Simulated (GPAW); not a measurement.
Two runs for the Cu K edge of atom 2 in Cu2Se (Fm-3m). Run A: GPAW, LDA, excited-electron core hole (neutral cell), 18-atom cell with 7.1 Å between holes, 3×3×3 k points, dipole transitions, Gaussian full width 1.55 eV up to 4 eV, rising linearly to 3.5 eV at 25 eV. Run B differs in one choice.

Energy from the lowest empty level; intensity scaled to a mean of 1 over the first 20 eV:

```tsv
E (eV)	A	B
-2.0	0.00	0.00
-1.5	0.00	0.01
-1.0	0.01	0.02
-0.5	0.06	0.07
0.0	0.17	0.15
0.5	0.35	0.29
1.0	0.52	0.49
1.5	0.60	0.69
2.0	0.68	0.87
2.5	0.90	0.99
3.0	1.17	1.04
3.5	1.26	1.00
4.0	1.13	0.89
4.5	0.97	0.83
5.0	0.88	0.90
5.5	0.88	1.03
6.0	0.93	1.07
6.5	1.00	1.03
7.0	1.08	1.03
7.5	1.15	1.09
8.0	1.21	1.15
8.5	1.25	1.18
9.0	1.27	1.25
9.5	1.25	1.38
10.0	1.24	1.54
10.5	1.30	1.61
11.0	1.42	1.59
11.5	1.54	1.52
12.0	1.59	1.46
12.5	1.56	1.43
13.0	1.46	1.38
13.5	1.32	1.27
14.0	1.15	1.11
14.5	0.99	0.94
15.0	0.86	0.79
15.5	0.78	0.69
16.0	0.72	0.63
16.5	0.69	0.62
17.0	0.67	0.63
17.5	0.67	0.67
18.0	0.67	0.72
18.5	0.70	0.78
19.0	0.73	0.83
19.5	0.77	0.87
20.0	0.79	0.87
20.5	0.81	0.86
21.0	0.81	0.83
21.5	0.82	0.81
22.0	0.83	0.83
22.5	0.87	0.87
23.0	0.91	0.93
23.5	0.96	1.00
24.0	1.00	1.06
24.5	1.02	1.08
25.0	1.02	1.07
25.5	1.01	1.03
26.0	0.98	0.97
26.5	0.94	0.91
27.0	0.90	0.88
27.5	0.88	0.88
28.0	0.87	0.90
28.5	0.89	0.95
29.0	0.92	1.00
29.5	0.97	1.02
30.0	1.01	1.00
30.5	1.02	0.95
31.0	0.99	0.88
```

**Question.** What was changed?
a) the plane-wave cutoff
b) the broadening
c) the size of the supercell
d) the volume of the cell

(c): run B changes the supercell atoms from 18 to 3, and the k mesh follows the cell. Against the first run the r.m.s. difference is 10 %. The highest intensity below 24 eV goes from 12.0 eV (1.59) to 10.6 eV (1.62). Other settings could leave a like mark; this is the one that was changed.

What the underlying runs cost (GPAW, LDA, Cu2Se, cutoff 430 eV), all on 4 MPI ranks of Arm Neoverse V1, shared host:

| run | atoms | k-mesh | spectrum's k-mesh | empty bands | core hole | wall time |
| --- | --- | --- | --- | --- | --- | --- |
| SCF | 3 | 7×7×7 | – | – | – | 8 s |
| core-level spectrum | 18 | 3×3×3 | 3×3×3 | 177 | XCH | 4.5 min |
| core-level spectrum (altered settings) | 3 | 5×5×5 | 6×6×6 | 32 | XCH | 19 s |

[Banner, clock and machine lines of the logs are left out without a mark of their own.]

[Logs are printed without paths, hosts, clocks, repeated set-up lines and the standing remarks that a program may print on its own settings, such as how far it seeks lower states.]

[Hosts, paths, dates, database ids (printed as entryN), source tags and the programs' standing remarks are cut or masked in the printed files.]

[Lists of maxima count a maximum above −3 eV only where it reaches 4 % of the highest in the window and stands out from its surroundings by 2 % of it (1.5 % where it reaches 55 %); shoulders and weaker maxima are passed over, and of the rest the first, up to two pre-edge ones and the few strongest are named.]
